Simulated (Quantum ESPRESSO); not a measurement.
Consider AlAs, space group F-43m.

The structure is cubic, space group F-43m (No. 216). Conventional cell: a = 5.624 Å, b = 5.624 Å, c = 5.624 Å, α = 90.00°, β = 90.00°, γ = 90.00°. Nearest to Al lie 4 As at 2.44 Å. Nearest to As lie 4 Al at 2.44 Å. Farther neighbours are not listed.

```
Al As
1.0
    -2.81205    0.00000    2.81205
     0.00000    2.81205    2.81205
    -2.81205    2.81205    0.00000
Al As
1 1
Cartesian
  0.0000 0.0000 0.0000
  -1.4060 1.4060 1.4060
```

Computed with Quantum ESPRESSO 7.5: DFT LDA, scalar-relativistic, plane waves, PseudoDojo norm-conserving pseudopotentials. Settings: cutoff 80 Ry, 12×12×12 k-mesh, fixed occupations, response threshold 1.00e-18, field response on, q point (0, 0, 0).

Predict the Born charge (rows field, columns displacement), before the sum rule.

Neutrality makes the Born charges add up to zero, which they do to 0.01 e. The most electronegative element, As, alone carries negative charge. Mean Born charge (rows field, columns displacement), before the sum rule: Al1 2.13, As2 -2.14 e.

Born charge (rows field, columns displacement), before the sum rule (e), principal values of the symmetric part by kind of site:

| atom | atoms with these values | low | middle | high | mean |
| --- | --- | --- | --- | --- | --- |
| Al1 | 1 | 2.13 | 2.13 | 2.13 | 2.13 |
| As2 | 1 | -2.14 | -2.14 | -2.14 | -2.14 |

In full for Al1:

```
2.13 0.00 0.00
0.00 2.13 0.00
0.00 0.00 2.13
```

Wall times in the study that this comes from, which may hold more runs than are used here (LDA, AlAs, 2 atoms, k-mesh 12×12×12, cutoff 80 Ry), all on 4 MPI ranks of Arm Neoverse V1, shared host:

| program | run | wall time |
| --- | --- | --- |
| Quantum ESPRESSO's pw.x | SCF | 18 s |
| Quantum ESPRESSO's ph.x | phonons by linear response | 6.7 min |

Each time is that of one step. Some steps read the files of earlier runs, which need not all be listed here.

[Host names and launcher messages were left out of these logs when they were recorded.]

[Logs are printed without paths, hosts, clocks, repeated set-up lines and the standing remarks that a program may print on its own settings, such as how far it seeks lower states.]

[Hosts, paths, dates, database ids (printed as entryN), source tags and the programs' standing remarks are cut or masked in the printed files.]
